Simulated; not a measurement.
## HfO2 (Fm-3m): energy less the reference against strain, fitted and tested on a withheld row

System: HfO2 (Fm-3m), 2 O and 1 Hf in the cell. From the study “HfO2 (Fm-3m): modes against biaxial strain in the (001) plane”.

Method: DFT LDA, scalar-relativistic, plane waves, PAW; PAW set soft_1. Settings shared by all rows: cutoff 420 eV. Spin-orbit coupling is left out, which can matter for the heavy elements here. The PAW files were made for PBE; the program adapts parts of them to the functional of the run, but their partial waves stay those of PBE, an approximation that was not tested in this session. Only the zone centre was solved, so an instability at another wavevector cannot show here.

Stress is positive in compression; energies are extrapolated to zero smearing, and E0 is that at rest; the axis is the normal of the plane; the edges not held and the atoms are relaxed in each cell.

Computed values, one withheld:

| strain (%) | energy less the reference (meV/atom) |
| --- | --- |
| -4 | 76.16 |
| -3 | 42.07 |
| -2 | 18.34 |
| -1 | ? |
| 0 | 0.00 |
| 1 | 4.27 |
| 2 | 16.95 |
| 3 | 37.52 |
| 4 | 65.60 |

**Question.** Fit the rows given and predict the energy less the reference at strain = -1 %.

**Law.** Counted from rest, the energy starts with the square of the strain, and a cubic term holds the first anharmonic part. In symbols, E = c2 x² + c3 x³, x in %, with energy less the reference in meV/atom.

**Fit.** Least squares on 7 rows gives c2 = 4.4271 and c3 = -0.082827.

| strain (%) | computed | fit | computed − fit |
| --- | --- | --- | --- |
| -4 | 76.16 | 76.135 | 0.025 |
| -3 | 42.07 | 42.080 | -0.010 |
| -2 | 18.34 | 18.371 | -0.031 |
| 1 | 4.27 | 4.344 | -0.074 |
| 2 | 16.95 | 17.046 | -0.096 |
| 3 | 37.52 | 37.608 | -0.088 |
| 4 | 65.60 | 65.533 | 0.067 |

The cubic term is negative, so stretching costs less than compression of the same size.

**Prediction.** At strain = -1 % the law predicts 4.510 meV/atom. The computed value is 4.47 meV/atom, 0.040 below the prediction. The row lies between fitted rows, so this is an interpolation. The miss is smaller than the rms residual of the fit, 0.064.

Wall times in the study that this comes from, which may hold more runs than are used here (LDA, HfO2, 3 atoms, cutoff 420 eV), all on 8 threads of Arm Neoverse N1, shared host:

| run | k-mesh | runs | wall time |
| --- | --- | --- | --- |
| cell relaxation | 6×6×6 | 1 | 2.2 s |
| cell relaxation | 8×8×8 | 10 | 1.7 to 5.9 s each |
| DFPT phonons | 8×8×8 | 9 | 11 to 61 s each |

[Hosts, paths, dates, database ids (printed as entryN), source tags and the programs' standing remarks are cut or masked in the printed files.]
